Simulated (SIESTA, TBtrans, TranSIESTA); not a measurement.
## Transport through point contact of two Al(111) tips, apexes (Al and Al) 2.86 Å apart as built, 3 x 3 cell (relaxed at zero bias, lead layers held)

The experiment to be met: the first peak of the conductance histogram of aluminium at 4.2 K lies at about 0.8 G0 and is taken as a one-atom contact (Quantum properties of atomic-sized conductors (review, 2002), arXiv cond-mat/0208239). A study of how the conductance of point contact of two Al(111) tips, apexes (Al and Al) 2.86 Å apart as built, 3 x 3 cell (relaxed at zero bias, lead layers held) changes with the level of theory. The current runs along the third cell vector; the first and last atoms are layers of the leads.

Method: PBE, numerical atomic orbitals (SZP), PseudoDojo norm-conserving files converted to PSML; other levels are named step by step, in the first sound run; inputs show where later runs differ, in SIESTA 5.4.2, TBtrans 5.4.2 and TranSIESTA 5.4.2.

## 1. Set-up

The cell holds 71 atoms: 71 Al. Cell: a = 8.570 Å, b = 8.570 Å, c = 25.952 Å, α = 90.0°, β = 90.0°, γ = 60.0°. Regions: left electrode layer, 27 atoms (27 Al); scattering region, 17 atoms (17 Al); right electrode layer, 27 atoms (27 Al). The structure's axis is c.

## 2. Relaxation with the leads held

Contact distances set the coupling to the leads, so they are relaxed before any transport step; the lead layers are held so that they stay copies of the electrode cell.

Contents of RELAX.fdf:

```
SystemLabel RELAX
NumberOfAtoms 71
NumberOfSpecies 1
%block ChemicalSpeciesLabel
  1 13 Al
%endblock ChemicalSpeciesLabel
LatticeConstant 1.0 Ang
%block LatticeVectors
  8.570134 0.000000 0.000000
  4.285067 7.421954 0.000000
  0.000000 0.000000 25.951701
%endblock LatticeVectors
AtomicCoordinatesFormat Ang
%block AtomicCoordinatesAndAtomicSpecies
  0.000000 0.000000 1.166248 1
  1.428356 2.473985 1.166248 1
  2.856711 4.947969 1.166248 1
  2.856711 0.000000 1.166248 1
  4.285067 2.473985 1.166248 1
  5.713423 4.947969 1.166248 1
  5.713423 0.000000 1.166248 1
  7.141778 2.473985 1.166248 1
  8.570134 4.947969 1.166248 1
  1.428356 0.824662 3.498743 1
  2.856711 3.298646 3.498743 1
  4.285067 5.772631 3.498743 1
  4.285067 0.824662 3.498743 1
  5.713423 3.298646 3.498743 1
  7.141778 5.772631 3.498743 1
  7.141778 0.824662 3.498743 1
  8.570134 3.298646 3.498743 1
  9.998490 5.772631 3.498743 1
  2.856711 1.649323 5.831238 1
  4.285067 4.123308 5.831238 1
  5.713423 6.597292 5.831238 1
  5.713423 1.649323 5.831238 1
  7.141778 4.123308 5.831238 1
  8.570134 6.597292 5.831238 1
  8.570134 1.649323 5.831238 1
  9.998490 4.123308 5.831238 1
  11.426846 6.597292 5.831238 1
  5.713423 4.947969 8.163733 1
  4.285067 2.473985 8.163733 1
  7.141778 2.473985 8.163733 1
  5.713423 3.298646 10.379603 1
  5.713423 3.298646 13.239603 1
  5.713423 4.947969 15.455473 1
  4.285067 2.473985 15.455473 1
  7.141778 2.473985 15.455473 1
  2.856711 1.649323 17.787969 1
  4.285067 4.123308 17.787969 1
  5.713423 6.597292 17.787969 1
  5.713423 1.649323 17.787969 1
  7.141778 4.123308 17.787969 1
  8.570134 6.597292 17.787969 1
  8.570134 1.649323 17.787969 1
  9.998490 4.123308 17.787969 1
  11.426846 6.597292 17.787969 1
  0.000000 0.000000 20.120464 1
  1.428356 2.473985 20.120464 1
  2.856711 4.947969 20.120464 1
  2.856711 0.000000 20.120464 1
  4.285067 2.473985 20.120464 1
  5.713423 4.947969 20.120464 1
  5.713423 0.000000 20.120464 1
  7.141778 2.473985 20.120464 1
  8.570134 4.947969 20.120464 1
  1.428356 0.824662 22.452959 1
  2.856711 3.298646 22.452959 1
  4.285067 5.772631 22.452959 1
  4.285067 0.824662 22.452959 1
  5.713423 3.298646 22.452959 1
  7.141778 5.772631 22.452959 1
  7.141778 0.824662 22.452959 1
  8.570134 3.298646 22.452959 1
  9.998490 5.772631 22.452959 1
  2.856711 1.649323 24.785454 1
  4.285067 4.123308 24.785454 1
  5.713423 6.597292 24.785454 1
  5.713423 1.649323 24.785454 1
  7.141778 4.123308 24.785454 1
  8.570134 6.597292 24.785454 1
  8.570134 1.649323 24.785454 1
  9.998490 4.123308 24.785454 1
  11.426846 6.597292 24.785454 1
%endblock AtomicCoordinatesAndAtomicSpecies
XC.Functional GGA
XC.Authors PBE
PAO.BasisSize SZP
PAO.EnergyShift 0.01 Ry
PAO.SplitNorm 0.15
Mesh.Cutoff 250 Ry
ElectronicTemperature 800 K
Spin non-polarized
MaxSCFIterations 100
SCF.MustConverge false
SCF.DM.Tolerance 0.0002
SCF.H.Tolerance 0.002 eV
SCF.Mixer.Method Pulay
SCF.Mixer.Weight 0.05
SCF.Mixer.History 10
WriteMullikenPop 1
%block kgrid.MonkhorstPack
  4 0 0 0.0
  0 4 0 0.0
  0 0 2 0.0
%endblock kgrid.MonkhorstPack
MD.TypeOfRun Broyden
MD.Steps 30
MD.MaxForceTol 0.05 eV/Ang
MD.MaxDispl 0.15 Ang
Geometry.Must.Converge false
WriteForces true
WriteMDXmol true
%block Geometry.Constraints
  atom [1 -- 27]
  atom [36 -- 71]
%endblock Geometry.Constraints
```

Launch:

```bash
> OMP_NUM_THREADS=1 mpirun -n 8 siesta RELAX.fdf > relax.out
```

What it wrote:

```text
[set-up: chosen lines alone; mixer, timer, moment and ruler lines and repeats of a warning are left out throughout]
                           *  WELCOME TO SIESTA  *
reinit: Reading from file RELAX.fdf
reinit: System Label: RELAX
%block PAO.Basis                 # Define Basis set
# WARNING: This information might be incomplete!
Al                    2                    # Species label, number of l-shells
 n=3   0   1                         # n, l, Nzeta
   6.130
   1.000
 n=3   1   1 P   1                   # n, l, Nzeta, Polarization, NzetaPol
   7.969
   1.000
%endblock PAO.Basis
siesta: System type = bulk
initatomlists: Number of atoms, orbitals, and projectors:     71   639  1278
redata: Spin configuration                          = none
redata: Mesh Cutoff                                 =   250.0000 Ry
redata: Max. number of SCF Iter                     =      100
Total number of electrons:   213.000000
siesta: k-grid: Number of k-points = 23
  [ 1 -- 27 ]
  [ 36 -- 71 ]
                        Begin Broyden opt. move =      0
Attempting to read DM from file... Failed...
InitMesh: MESH = 72 x 72 x 250 = 1296000
InitMesh: Mesh cutoff (required, used) =   250.000   256.478 Ry
[...]
iscf     Eharris(eV)        E_KS(eV)     FreeEng(eV)     dDmax    Ef(eV) dHmax(eV)
   scf:    1    -4181.270048    -4416.646978    -4417.061422  1.221692 -4.486382 14.311485
   scf:    2    -4279.364638    -4405.297290    -4405.787119  0.157124 -4.326838 17.782660
   scf:    3    -4440.480294    -4441.703581    -4442.153258  0.070864 -4.396748  1.628631
   scf:    4    -4441.346226    -4441.842147    -4442.292409  0.008779 -4.391159  1.610012
   scf:    5    -4442.224283    -4442.157839    -4442.609181  0.011195 -4.384361  0.297796
   scf:    6    -4442.302898    -4442.263580    -4442.714126  0.008598 -4.388445  0.298956
   scf:    7    -4442.210840    -4442.267154    -4442.719403  0.006574 -4.389944  0.470244
   scf:    8    -4442.309031    -4442.295549    -4442.747555  0.003346 -4.400278  0.143910
   scf:    9    -4442.298840    -4442.297809    -4442.750224  0.002923 -4.408283  0.182190
   scf:   10    -4442.286229    -4442.293703    -4442.746787  0.004773 -4.429844  0.309569
   scf:   11    -4442.297898    -4442.303066    -4442.755588  0.001555 -4.436976  0.102471
   scf:   12    -4442.304730    -4442.304497    -4442.757054  0.001151 -4.444976  0.013629
[... 37 or more further cycles, with the geometry moves between them ...]
   scf:   13    -4442.437416    -4442.437413    -4442.890468  0.000115 -4.432705  0.001870
SCF Convergence by DM+H criterion
max |DM_out - DM_in|         :     0.0001147558
max |H_out - H_in|      (eV) :     0.0018697406
SCF cycle converged after 13 iterations
[...]
siesta: E_KS(eV) =            -4442.4374
[...]
Max    0.120825    constrained
[...]
Begin Broyden opt. move =      4
[...]
[... cut ...]
[...]
outcoor: Relaxed atomic coordinates (Ang):
[...]
siesta: Final energy (eV):
siesta:  Band Struct. =   -1833.743944
siesta:       Kinetic =    1541.049424
siesta:       Hartree =    9981.518017
siesta:         Edftu =       0.000000
siesta:       Eso     =       0.000000
siesta:    Ext. field =       0.000000
siesta:         Exch. =   -1764.457923
siesta:         Corr. =    -296.522475
siesta:     Bulk bias =       0.000000
siesta:   Exch.-corr. =   -2060.980398
siesta:  Ion-electron =  -21287.566439
siesta:       Ion-ion =    7383.537737
siesta:       Ekinion =       0.000000
siesta: D3 dispersion =       0.000000
siesta:         Total =   -4442.441660
siesta:         Fermi =      -4.434028
[...]
WARNING: BASIS_ENTHALPY and BASIS_HARRIS_ENTHALPY files are deprecated. They will be removed in future releases.
[...]
Job completed
Job completed
```

The job ended after 19 min (8 MPI ranks of Arm Neoverse N1, shared host; peak memory 2.5 GiB).

Relaxation path:

```
step  energy less that of the first step (eV)
   1                                   0.0000
   2                                  -0.0397
   3                                  -0.1154
   4                                  -0.1326
```

The atoms that moved most (Å):

```csv
atom,dx,dy,dz,length
Al34,-0.077,-0.044,0.020,0.091
Al33,0.000,0.088,0.020,0.091
Al35,0.077,-0.044,0.020,0.091
Al29,-0.070,-0.041,-0.027,0.085
Al28,0.000,0.081,-0.027,0.085
Al30,0.070,-0.041,-0.027,0.085
Al31,0.000,0.000,-0.033,0.033
Al32,0.000,0.000,0.025,0.025
```

Numbers from this step:

* free energy: -4442.8950 eV
* Fermi energy: -4.434 eV
* orbitals: 639
* largest force component on a free atom: 0.01277 eV/Å
* geometry steps: 5

The path lists 4 of the run's 5 geometries; the energy of the last one is missing from the table. From the first geometry to the last the energy changes by -0.137 eV.

## 3. One principal layer of the lead

This step: PBE, numerical atomic orbitals (SZP), PseudoDojo norm-conserving files converted to PSML; periodic bulk run (SIESTA 5.4.2).

System of this step: principal layer of the lead. The cell holds 27 atoms: 27 Al. Cell: a = 8.570 Å, b = 8.570 Å, c = 6.997 Å, α = 90.0°, β = 90.0°, γ = 60.0°. The structure's axis is c.

The half-infinite leads enter through self-energies, which come from the Hamiltonian of one bulk principal layer. This run also gives the lead's Fermi level, to which the junction is matched.

Contents of ELEC.fdf:

```
SystemLabel ELEC
NumberOfAtoms 27
NumberOfSpecies 1
%block ChemicalSpeciesLabel
  1 13 Al
%endblock ChemicalSpeciesLabel
LatticeConstant 1.0 Ang
%block LatticeVectors
  8.570134 0.000000 0.000000
  4.285067 7.421954 0.000000
  0.000000 0.000000 6.997485
%endblock LatticeVectors
AtomicCoordinatesFormat Ang
%block AtomicCoordinatesAndAtomicSpecies
  0.000000 0.000000 1.166248 1
  1.428356 2.473985 1.166248 1
  2.856711 4.947969 1.166248 1
  2.856711 0.000000 1.166248 1
  4.285067 2.473985 1.166248 1
  5.713423 4.947969 1.166248 1
  5.713423 0.000000 1.166248 1
  7.141778 2.473985 1.166248 1
  8.570134 4.947969 1.166248 1
  1.428356 0.824662 3.498743 1
  2.856711 3.298646 3.498743 1
  4.285067 5.772631 3.498743 1
  4.285067 0.824662 3.498743 1
  5.713423 3.298646 3.498743 1
  7.141778 5.772631 3.498743 1
  7.141778 0.824662 3.498743 1
  8.570134 3.298646 3.498743 1
  9.998490 5.772631 3.498743 1
  2.856711 1.649323 5.831238 1
  4.285067 4.123308 5.831238 1
  5.713423 6.597292 5.831238 1
  5.713423 1.649323 5.831238 1
  7.141778 4.123308 5.831238 1
  8.570134 6.597292 5.831238 1
  8.570134 1.649323 5.831238 1
  9.998490 4.123308 5.831238 1
  11.426846 6.597292 5.831238 1
%endblock AtomicCoordinatesAndAtomicSpecies
XC.Functional GGA
XC.Authors PBE
PAO.BasisSize SZP
PAO.EnergyShift 0.01 Ry
PAO.SplitNorm 0.15
Mesh.Cutoff 250 Ry
ElectronicTemperature 300 K
Spin non-polarized
MaxSCFIterations 200
SCF.MustConverge true
SCF.DM.Tolerance 0.0001
SCF.H.Tolerance 0.001 eV
SCF.Mixer.Method Pulay
SCF.Mixer.Weight 0.05
SCF.Mixer.History 10
WriteMullikenPop 1
%block kgrid.MonkhorstPack
  4 0 0 0.0
  0 4 0 0.0
  0 0 14 0.0
%endblock kgrid.MonkhorstPack
Diag.ParallelOverK true
TS.HS.Save true
TS.DE.Save true
```

Launch:

```bash
> OMP_NUM_THREADS=1 mpirun -n 8 siesta ELEC.fdf > periodic.lead.out
```

What it wrote:

```text
[set-up: chosen lines alone; mixer, timer, moment and ruler lines and repeats of a warning are left out throughout]
                           *  WELCOME TO SIESTA  *
reinit: Reading from file ELEC.fdf
reinit: System Label: ELEC
%block PAO.Basis                 # Define Basis set
# WARNING: This information might be incomplete!
Al                    2                    # Species label, number of l-shells
 n=3   0   1                         # n, l, Nzeta
   6.130
   1.000
 n=3   1   1 P   1                   # n, l, Nzeta, Polarization, NzetaPol
   7.969
   1.000
%endblock PAO.Basis
siesta: System type = bulk
initatomlists: Number of atoms, orbitals, and projectors:     27   243   486
redata: Spin configuration                          = none
redata: Mesh Cutoff                                 =   250.0000 Ry
redata: Max. number of SCF Iter                     =      200
Total number of electrons:    81.000000
siesta: k-grid: Number of k-points = 124
Attempting to read DM from file... Failed...
InitMesh: MESH = 72 x 72 x 72 = 373248
InitMesh: Mesh cutoff (required, used) =   250.000   260.094 Ry
[...]
iscf     Eharris(eV)        E_KS(eV)     FreeEng(eV)     dDmax    Ef(eV) dHmax(eV)
   scf:    1    -1609.502457    -1693.404581    -1693.425656  1.229308 -4.636989  0.056148
   scf:    2    -1693.406078    -1693.405330    -1693.426371  0.000213 -4.638607  0.053291
   scf:    3    -1693.419192    -1693.412334    -1693.432809  0.004011 -4.669282  0.000371
   scf:    4    -1693.412330    -1693.412332    -1693.432809  0.000075 -4.669294  0.000121
SCF Convergence by DM+H criterion
max |DM_out - DM_in|         :     0.0000747863
max |H_out - H_in|      (eV) :     0.0001212067
SCF cycle converged after 4 iterations
[...]
siesta: E_KS(eV) =            -1693.4123
[...]
Max    0.000004    constrained
[...]
siesta: Final energy (eV):
siesta:  Band Struct. =    -731.038912
siesta:       Kinetic =     604.735529
siesta:       Hartree =       1.753202
siesta:         Edftu =       0.000000
siesta:       Eso     =       0.000000
siesta:    Ext. field =       0.000000
siesta:         Exch. =    -680.278022
siesta:         Corr. =    -116.632678
siesta:     Bulk bias =       0.000000
siesta:   Exch.-corr. =    -796.910701
siesta:  Ion-electron =    -542.315169
siesta:       Ion-ion =    -960.675194
siesta:       Ekinion =       0.000000
siesta: D3 dispersion =       0.000000
siesta:         Total =   -1693.412332
siesta:         Fermi =      -4.669294
[...]
WARNING: BASIS_ENTHALPY and BASIS_HARRIS_ENTHALPY files are deprecated. They will be removed in future releases.
[...]
Mulliken Atomic Populations:
Atom #   charge [q] valence [e]  Species
     1     0.000001    2.999999  Al
     2    -0.000001    3.000001  Al
     3    -0.000001    3.000001  Al
     4     0.000001    2.999999  Al
     5    -0.000000    3.000000  Al
     6    -0.000001    3.000001  Al
     7     0.000002    2.999998  Al
     8    -0.000001    3.000001  Al
     9    -0.000000    3.000000  Al
    10     0.000000    3.000000  Al
    11    -0.000001    3.000001  Al
    12    -0.000000    3.000000  Al
    13     0.000001    2.999999  Al
    14    -0.000001    3.000001  Al
    15     0.000000    3.000000  Al
    16     0.000001    2.999999  Al
    17    -0.000001    3.000001  Al
    18     0.000001    2.999999  Al
    19     0.000000    3.000000  Al
    20    -0.000001    3.000001  Al
    21    -0.000000    3.000000  Al
    22     0.000001    2.999999  Al
    23    -0.000001    3.000001  Al
    24     0.000002    2.999998  Al
    25     0.000000    3.000000  Al
    26    -0.000001    3.000001  Al
    27     0.000001    2.999999  Al
--------------------
 Total    -0.000000
[...]
Job completed
Job completed
```

The job ended after 28 s (8 MPI ranks; peak memory 2 GiB).

This step gave:

```
free energy                                    : -1693.4328 eV
Fermi energy                                   : -4.669 eV
orbitals                                       : 243
largest coupling past the next principal layer : 1.08e-7 eV
```

SIESTA lists orbital radii in bohr. The longest on the lead's atoms, 7.97 bohr, is 4.22 Å, so two such orbitals overlap up to 8.43 Å; the nearest atoms of layers two apart are 9.47 Å apart. The projectors of the pseudopotentials let the Hamiltonian reach a little farther than the overlap.

The open system couples each principal layer to its neighbours alone. The stored Hamiltonian's elements past the next layer are 1.1e-7 eV at most, small enough to leave out.

(Part 1 of 4 ends here.)

[Logs are printed without paths, hosts, clocks, repeated set-up lines and the standing remarks that a program may print on its own settings, such as how far it seeks lower states.]

[Hosts, paths, dates, database ids (printed as entryN), source tags and the programs' standing remarks are cut or masked in the printed files.]

[The hand estimate by Mott's formula is printed only where it lies within 25 % of the full integral.]
